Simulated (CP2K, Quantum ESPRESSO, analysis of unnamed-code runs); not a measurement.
## Ag_Cl in AgCl (Fm-3m): how far do the levels depend on the basis and the functional? (CP2K)

Question: at which Fermi levels does Ag_Cl in AgCl (Fm-3m) change its charge, and how much of the answer depends on the basis and the functional? The model is a cell of 64 host atoms with 1 Cl taken out and 1 Ag put in.

Main program and level: CP2K 2026.2; CP2K Gaussian and plane waves DFT, PBEsol, SR-DZVP basis, GTH potentials; charged supercells in a uniform background, point-charge correction with alignment at far sites; energies and band edges count from a defect-free reference that was run again at each level.

## 1. The structure

The cell holds 64 atoms: 33 Ag and 31 Cl. Cell: a = 11.091 Å, b = 11.091 Å, c = 11.091 Å, α = 90.0°, β = 90.0°, γ = 90.0°. It derives from AgCl (space group Fm-3m). Nearest the centre at fractional (0.252, 0.501, 0.497): Ag31 at 0.00 Å, Ag19 at 2.73 Å, Ag28 at 2.74 Å, Ag57 at 2.74 Å, Ag12 at 2.76 Å, Ag25 at 2.76 Å, Ag27 at 2.77 Å, Cl30 at 3.86 Å.

Screening for the image-charge correction: ε∞ = 5.53, ε0 = 12.62, from a response run on this crystal (DFPT, PBEsol, Quantum ESPRESSO) at that run's own cell.

The cell's shortest repeat is 11.1 Å.

The lattice is that of the generated start and is not relaxed at this level, so the cell is under some stress. The defect cells started from host positions that belonged to a slightly different cell and were relaxed from there (far atoms can keep part of that offset, which is not corrected); the defect-free reference was therefore run again, with its atoms relaxed in this cell from the symmetric sites after random displacements of about 0.02 Å, and all energies, band edges, site potentials and the largest displacements by state count from it. The distances above are those of the first positions.

## 2. Band edges

Levels are counted from the valence top, which comes from the defect-free supercell, zone centre alone; the energy of the host comes from the defect-free supercell at the defects' own k-points, so that the host's part of the sampling error cancels.

The reference run again (same program, basis, grids and k-point as the defect cells; input and log not shown here) gives a total energy of -45206.885 eV, 0.169 eV below the mismatched cell, a highest filled level at 3.646 eV and a lowest empty one at 4.294 eV on its own zero.

The gap at this level is 0.65 eV.

Test of the sampling: at the zone centre alone the host's energy lies under 1 meV an atom below its value on a dense mesh of the primitive cell, both taken in plane waves, close enough for the relaxations.

## 3. Relaxing each charge state

Each state starts from the atoms near the defect displaced at random, so that no symmetry of the ideal site is imposed. An odd electron count needs spin polarisation, and the total moment is held fixed to keep the state apart from its neighbours in spin. Charge 0 is shown in full.

Contents of defect.inp:

```
&GLOBAL
  PROJECT defect
  RUN_TYPE GEO_OPT
  PRINT_LEVEL LOW
&END GLOBAL
&FORCE_EVAL
  METHOD QS
  &DFT
    BASIS_SET_FILE_NAME BASIS_MOLOPT
    POTENTIAL_FILE_NAME GTH_POTENTIALS
    &MGRID
      CUTOFF 500
      REL_CUTOFF 45
      NGRIDS 5
    &END MGRID
    &QS
      METHOD GPW
      EPS_DEFAULT 1.0E-10
      EXTRAPOLATION USE_PREV_P
    &END QS
    &SCF
      SCF_GUESS ATOMIC
      EPS_SCF 1.0E-5
      MAX_SCF 150
      ADDED_MOS 16
      CHOLESKY OFF
      EPS_EIGVAL 1.0E-7
      &DIAGONALIZATION ON
        ALGORITHM STANDARD
      &END DIAGONALIZATION
      &MIXING ON
        METHOD BROYDEN_MIXING
        ALPHA 0.4
        BETA 1.5
        NBUFFER 8
      &END MIXING
      &SMEAR ON
        METHOD FERMI_DIRAC
        ELECTRONIC_TEMPERATURE [K] 116.045
      &END SMEAR
    &END SCF
    &XC
      &XC_FUNCTIONAL
        &GGA_X_PBE_SOL
        &END GGA_X_PBE_SOL
        &GGA_C_PBE_SOL
        &END GGA_C_PBE_SOL
      &END XC_FUNCTIONAL
    &END XC
    &PRINT
      &KPOINTS ON
      &END KPOINTS
      &MULLIKEN ON
        &EACH
          QS_SCF 0
          GEO_OPT 0
          CELL_OPT 0
          MD 0
        &END EACH
        ADD_LAST NUMERIC
      &END MULLIKEN
      &MO ON
        ENERGIES T
        OCCUPATION_NUMBERS T
        &EACH
          QS_SCF 0
          GEO_OPT 0
          CELL_OPT 0
          MD 0
        &END EACH
        ADD_LAST NUMERIC
      &END MO
      &E_DENSITY_CUBE ON
        STRIDE 2 2 2
        &EACH
          QS_SCF 0
          GEO_OPT 0
          CELL_OPT 0
          MD 0
        &END EACH
        ADD_LAST NUMERIC
      &END E_DENSITY_CUBE
      &V_HARTREE_CUBE ON
        STRIDE 2 2 2
        &EACH
          QS_SCF 0
          GEO_OPT 0
          CELL_OPT 0
          MD 0
        &END EACH
        ADD_LAST NUMERIC
      &END V_HARTREE_CUBE
    &END PRINT
  &END DFT
  &SUBSYS
    &CELL
      A 11.0906520000 0.0000000000 0.0000000000
      B 0.0000000000 11.0906520000 0.0000000000
      C 0.0000000000 0.0000000000 11.0906520000
      PERIODIC XYZ
    &END CELL
    &COORD
      Ag  0.0438229375 0.0180297969 0.0290985938
      Ag  0.0640309375 2.7849077969 2.7644475938
      Ag  2.8136699375 0.0472757969 2.7889425938
      Ag  2.7771179375 2.8090207969 0.0430585938
      Cl  0.0602969375 0.0231147969 2.7912705937
      Cl  0.0313919375 2.7469407969 0.0263825938
      Cl  2.8059409375 0.0480647969 0.0312495938
      Cl  2.7912664110 2.7844458480 2.8402164291
      Ag  0.0294409375 0.0237657969 5.5293245938
      Ag  0.0435299375 2.7709917969 8.2638285938
      Ag  2.7900839375 0.0381287969 8.2860275938
      Ag  2.8107606128 2.7788439781 5.5863095730
      Cl  0.0231669375 0.0149027969 8.2662595938
      Cl  0.0813552289 2.7673840949 5.4731178923
      Cl  2.7739929375 0.0348267969 5.5452265937
      Cl  2.7399662597 2.7812127519 8.2544642538
      Ag  0.0214379375 5.5131997969 0.0409815938
      Ag  0.0274909375 8.2835237969 2.8091945938
      Ag  2.7230843153 5.5811633801 2.7663133659
      Ag  2.7731639375 8.3009027969 0.0399725938
      Cl  0.0256788785 5.5117820001 2.7969582285
      Cl  0.0244009375 8.2965447969 0.0654285937
      Cl  2.7571619375 5.5468537969 0.0603855938
      Cl  2.7594282354 8.3145262324 2.7551164297
      Ag  0.0713897456 5.4913661040 5.5680989965
      Ag  0.0122979375 8.2705737969 8.3052805938
      Ag  2.8116712302 5.5121995287 8.2919205512
      Ag  2.8168647102 8.2629652983 5.5595075374
      Cl  0.0180361576 5.5073486195 8.2703674865
      Cl  0.0365994265 8.2033562120 5.5281912698
      Ag  2.8134916909 5.5293744165 5.4770470923
      Cl  2.7605540856 8.3237903093 8.2499871958
      Ag  5.5391269375 0.0268297969 0.0455345938
      Ag  5.5623519375 2.7819337969 2.7879555938
      Ag  8.3135789375 0.0551277969 2.7623685937
      Ag  8.2733069375 2.7997367969 0.0289195938
      Cl  5.5534249375 0.0344267969 2.7928205938
      Cl  5.5273259375 2.7949757969 0.0479165938
      Cl  8.2738709375 0.0373557969 0.0201745938
      Cl  8.3146649375 2.8002087969 2.7655005937
      Ag  5.5252279375 0.0190527969 5.5376105938
      Ag  5.5451539375 2.7819487969 8.2931535938
      Ag  8.2859159375 0.0399637969 8.2629335938
      Ag  8.3052729375 2.7566427969 5.5266375937
      Cl  5.5503339375 0.0484117969 8.2839775938
      Cl  5.5698449107 2.7806140176 5.5003582602
      Cl  8.2881549375 0.0401547969 5.5159525937
      Cl  8.2997929375 2.8018537969 8.2867165938
      Ag  5.5209869375 5.5330677969 0.0349505938
      Ag  5.5215879375 8.2784517969 2.7911035938
      Ag  8.2563739375 5.5552147969 2.7782015937
      Ag  8.2776049375 8.3009567969 0.0295085938
      Cl  5.5251005077 5.4832091731 2.7525956955
      Cl  5.5286839375 8.2684977969 0.0175565938
      Cl  8.2851099375 5.5569657969 0.0124235938
      Cl  8.2520939375 8.3027407969 2.7895505938
      Ag  5.5422704967 5.5308340574 5.5798653965
      Ag  5.5128079375 8.2808287969 8.2861835938
      Ag  8.2648859375 5.5389977969 8.2766665938
      Ag  8.2929139375 8.2591487969 5.5258105938
      Cl  5.5284413048 5.4958423383 8.2561325327
      Cl  5.5159181691 8.2503741914 5.5322445666
      Cl  8.2754609375 5.4873137969 5.5452835938
      Cl  8.2662439375 8.2750677969 8.2620795938
    &END COORD
    &KIND Ag
      BASIS_SET DZVP-MOLOPT-SR-GTH-q11
      POTENTIAL GTH-PBE-q11
    &END KIND
    &KIND Cl
      BASIS_SET DZVP-MOLOPT-SR-GTH-q7
      POTENTIAL GTH-PBE-q7
    &END KIND
    &PRINT
      &ATOMIC_COORDINATES ON
      &END ATOMIC_COORDINATES
      &CELL ON
      &END CELL
    &END PRINT
  &END SUBSYS
  &PRINT
    &FORCES ON
    &END FORCES
  &END PRINT
&END FORCE_EVAL
&MOTION
  &GEO_OPT
    OPTIMIZER BFGS
    MAX_ITER 80
    MAX_FORCE [eV*angstrom^-1] 0.04
    RMS_FORCE [eV*angstrom^-1] 0.04
    MAX_DR 5.0E-2
    RMS_DR 3.0E-2
  &END GEO_OPT
  &PRINT
    &TRAJECTORY ON
    &END TRAJECTORY
    &CELL ON
    &END CELL
    &FORCES ON
    &END FORCES
    &RESTART OFF
    &END RESTART
    &RESTART_HISTORY OFF
    &END RESTART_HISTORY
  &END PRINT
&END MOTION
```

On the command line:

```
> OMP_NUM_THREADS=1 cp2k.psmp -i defect.inp -o defect.out
```

Numbers of over 12 decimals in the logs are rounded to 6 here.

Log:

```text
CP2K| version string:                                       CP2K version 2026.2
 CP2K| Input file name                                                defect.inp

[...]
GLOBAL| Basis set file name                                        BASIS_MOLOPT
 GLOBAL| Potential file name                                      GTH_POTENTIALS
[...]
GLOBAL| Project name                                                     defect
 GLOBAL| Run type                                                        GEO_OPT
[...]
GLOBAL| Total number of message passing processes                             1
 GLOBAL| Number of threads for this process                                    1
[...]
CELL| Volume [angstrom^3]:                                          1364.178608
 CELL| Vector a [angstrom]:      11.091     0.000     0.000   |a| =    11.090652
 CELL| Vector b [angstrom]:       0.000    11.091     0.000   |b| =    11.090652
 CELL| Vector c [angstrom]:       0.000     0.000    11.091   |c| =    11.090652
 CELL| Angle (b,c), alpha [degree]:                                    90.000000
 CELL| Angle (a,c), beta  [degree]:                                    90.000000
 CELL| Angle (a,b), gamma [degree]:                                    90.000000
 CELL| Numerically orthorhombic:                                             YES
 CELL| Periodicity                                                           XYZ

[...]
TOTAL NUMBERS AND MAXIMUM NUMBERS

  Total number of            - Atomic kinds:                                   2
                             - Atoms:                                         64
                             - Shell sets:                                    64
                             - Shells:                                       386
                             - Primitive Cartesian functions:                289
                             - Cartesian basis functions:                   1424
                             - Spherical basis functions:                   1228

  Maximum angular momentum of- Orbital basis functions:                        3
                             - Local part of the GTH pseudopotential:          0
                             - Non-local part of the GTH pseudopotential:      4

 MODULE QUICKSTEP: ATOMIC COORDINATES IN ANGSTROM

   Atom Kind Element         X             Y             Z       Z(eff)     Mass
[... as in the input ...]

 SCF PARAMETERS         Density guess:                                    ATOMIC
                        --------------------------------------------------------
                        max_scf:                                             150
                        max_scf_history:                                       0
                        max_diis:                                              4
                        --------------------------------------------------------
                        eps_scf:                                        1.00E-05
                        eps_scf_history:                                0.00E+00
                        eps_diis:                                       1.00E-01
                        eps_eigval:                                     1.00E-07
                        --------------------------------------------------------
                        level_shift [a.u.]:                             0.000000
                        added MOs                                        16    0
                        --------------------------------------------------------
                        Mixing method:                            BROYDEN_MIXING
                                                charge density mixing in g-space
                        --------------------------------------------------------
                        Smear method:                                FERMI_DIRAC
                        Electronic temperature [K]:                        116.0
                        Electronic temperature [a.u.]:                  3.67E-04
                        Accuracy threshold:                             1.00E-10
                        --------------------------------------------------------
                        No outer SCF

 BFGS| Use rational function optimization for step estimation:                NO
 BFGS| Use model Hessian for initial guess:                                  YES
 BFGS| Restart Hessian:                                                       NO
 BFGS| Trust radius:                                                       0.472

[...]
***                     STARTING GEOMETRY OPTIMIZATION                      ***
 ***                                   BFGS                                  ***
[...]
Extrapolation method: initial_guess

 Number of electrons:                                                        580
 Number of occupied orbitals:                                                290
 Number of molecular orbitals:                                               306

 Number of orbital functions:                                               1228
 Number of independent orbital functions:                                   1228

 SCF WAVEFUNCTION OPTIMIZATION

  Step     Update method    Convergence         Total energy    Change
[...]
OPT| RMS step size is converged                                             YES
 OPT|
 OPT| Maximum gradient                                              0.0007156756
 OPT| Convergence limit for maximum gradient                        0.0007778762
 OPT| Maximum gradient is converged                                          YES
 OPT|
 OPT| RMS gradient                                                  0.0002972447
 OPT| Convergence limit for RMS gradient                            0.0007778762
 OPT| RMS gradient is converged                                              YES
 OPT| **************************************************************************

[...]
***                    GEOMETRY OPTIMIZATION COMPLETED                      ***
[...]
write_final_structure: Optimization converged, writing XYZ file gladly:
  defect-FINAL-1_3.xyz

 write_final_structure: Optimization converged, writing CIF file gladly:
  defect-FINAL-1_3.cif

 write_final_structure: Done!

                    Reevaluating energy at the minimum

 Extrapolation method: previous_p

 Number of electrons:                                                        580
 Number of occupied orbitals:                                                290
 Number of molecular orbitals:                                               306

 Number of orbital functions:                                               1228
 Number of independent orbital functions:                                   1228

 SCF WAVEFUNCTION OPTIMIZATION

  Step     Update method    Convergence         Total energy    Change
  ------------------------------------------------------------------------------
     1 Broy./Diag. 0.40E+00     0.00006397     -1683.3012309105 -1.68E+03
     2 Broy./Diag. 0.40E+00     0.00001471     -1683.3012001568  3.08E-05
     3 Broy./Diag. 0.40E+00     0.00002447     -1683.3012329135 -3.28E-05
     4 Broy./Diag. 0.40E+00     0.00001114     -1683.3012500596 -1.71E-05
     5 Broy./Diag. 0.40E+00     0.00000332     -1683.3012470615  3.00E-06

  *** SCF run converged in     5 steps ***

  Electronic density on regular grids:       -579.9999999976        0.0000000024
  Core density on regular grids:              579.9999999295       -0.0000000705
  Total charge density on r-space grids:       -0.0000000680
  Total charge density g-space grids:          -0.0000000680

  Overlap energy of the core charge distribution:               1.48707e-08
  Self energy of the core charge distribution:              -3021.275054
  Core Hamiltonian energy:                                    912.757382
  Hartree energy:                                             703.581332
  Exchange-correlation energy:                               -278.364908
  Electronic entropic energy:                                  -0.000000
  Fermi energy:                                                 0.172724

  Total energy:                                             -1683.301247
  Total energy (extrapolated to T->0):                      -1683.301247

 MO| EIGENVALUES AND OCCUPATION NUMBERS
 MO|
 MO|  Index      Eigenvalue [a.u.]        Eigenvalue [eV]             Occupation
 [... lower levels ...]
 MO|    281               0.131813               3.586822               2.000000
 MO|    282               0.133655               3.636937               2.000000
 MO|    283               0.133803               3.640968               2.000000
 MO|    284               0.133830               3.641692               2.000000
 MO|    285               0.134085               3.648636               2.000000
 MO|    286               0.134164               3.650794               2.000000
 MO|    287               0.134184               3.651328               2.000000
 MO|    288               0.134469               3.659076               2.000000
 MO|    289               0.134522               3.660522               2.000000
 MO|    290               0.136209               3.706442               2.000000
[...]
MO|    302               0.267804               7.287306               0.000000
 MO|    303               0.267973               7.291921               0.000000
 MO|    304               0.284505               7.741769               0.000000
 MO|    305               0.284775               7.749129               0.000000
 MO|    306               0.284894               7.752349               0.000000
 MO| Sum:                                                             580.000000
 MO| E(Fermi):            0.172724 a.u.          4.700070 eV
 MO| Band gap:            0.047978 a.u.          1.305544 eV

 The electron density is written in Cube    file format to the file:

 defect-ELECTRON_DENSITY-1_3.cube

 !-----------------------------------------------------------------------------!
                     Mulliken Population Analysis

 #  Atom  Element  Kind  Atomic population                           Net charge
       1     Ag       1         10.753026                              0.246974
       2     Ag       1         10.772579                              0.227421
       3     Ag       1         10.764373                              0.235627
       4     Ag       1         10.767260                              0.232740
       5     Cl       2          7.239465                             -0.239465
       6     Cl       2          7.239543                             -0.239543
       7     Cl       2          7.228021                             -0.228021
       8     Cl       2          7.213556                             -0.213556
       9     Ag       1         10.761407                              0.238593
      10     Ag       1         10.771447                              0.228553
[...]
60     Ag       1         10.763729                              0.236271
      61     Cl       2          7.213713                             -0.213713
      62     Cl       2          7.213975                             -0.213975
      63     Cl       2          7.228917                             -0.228917
      64     Cl       2          7.239313                             -0.239313
 # Total charge                            580.000000                 -0.000000

 !-----------------------------------------------------------------------------!

 ENERGY| Total FORCE_EVAL ( QS ) energy [hartree]          -1683.301247
```

Run time: 12 min. Hardware: 1 thread of Arm Neoverse V1, shared host; peak memory 2.5 GiB.

The steps and moves of this run count from the displaced start.

Step by step:

```csv
step,energy less that of the first step (eV)
0,0.0000
1,-0.1302
2,-0.2452
3,-0.2530
```

The atoms that moved most (Å):

```csv
atom,dx,dy,dz,length
Cl53,-0.037,0.049,0.048,0.078
Ag10,-0.059,-0.027,0.041,0.077
Ag18,-0.052,0.038,-0.027,0.070
Ag58,0.026,0.044,0.044,0.067
Ag26,-0.041,0.038,0.036,0.067
Ag59,0.042,0.007,0.048,0.064
Ag2,-0.047,-0.031,-0.029,0.063
Cl23,-0.006,0.001,-0.062,0.063
```

Neighbours of Ag31 at the end:

```csv
atom,distance (Å)
Ag27,2.748
Ag57,2.755
Ag12,2.756
Ag25,2.757
Ag28,2.758
Ag19,2.761
Cl8,3.820
Cl53,3.825
Cl62,3.858
Cl46,3.868
Cl61,3.869
Cl30,3.877
```

Energies on the run's own zero. States near gap, by row:

```csv
spin,k,band,energy (eV),filled by count
both,0,286,3.651,1
both,0,287,3.651,1
both,0,288,3.659,1
both,0,289,3.66,1
both,0,290,3.706,1
both,0,291,5.012,0
both,0,292,5.963,0
both,0,293,5.965,0
both,0,294,6.028,0
```

(Part 1 of 2 ends here.)

[Logs are printed without paths, hosts, clocks, repeated set-up lines and the standing remarks that a program may print on its own settings, such as how far it seeks lower states.]

[Hosts, paths, dates, database ids (printed as entryN), source tags and the programs' standing remarks are cut or masked in the printed files.]

[For some hosts the program warned that the k-mesh of the response run may be too coarse for force constants and the static dielectric constant; such warnings are not shown here.]

[Charge tables in the logs are Mulliken or Hirshfeld populations, whose sizes and signs can differ; where basis functions stand at a vacancy, SIESTA counts their charge against the missing atom's valence.]

[In relaxation paths of CP2K, step 0 can be the structure after the first move, since the trajectory file begins there, and the last row can be the final structure solved once more.]

[This study's Quantum ESPRESSO runs used version 7.5.]
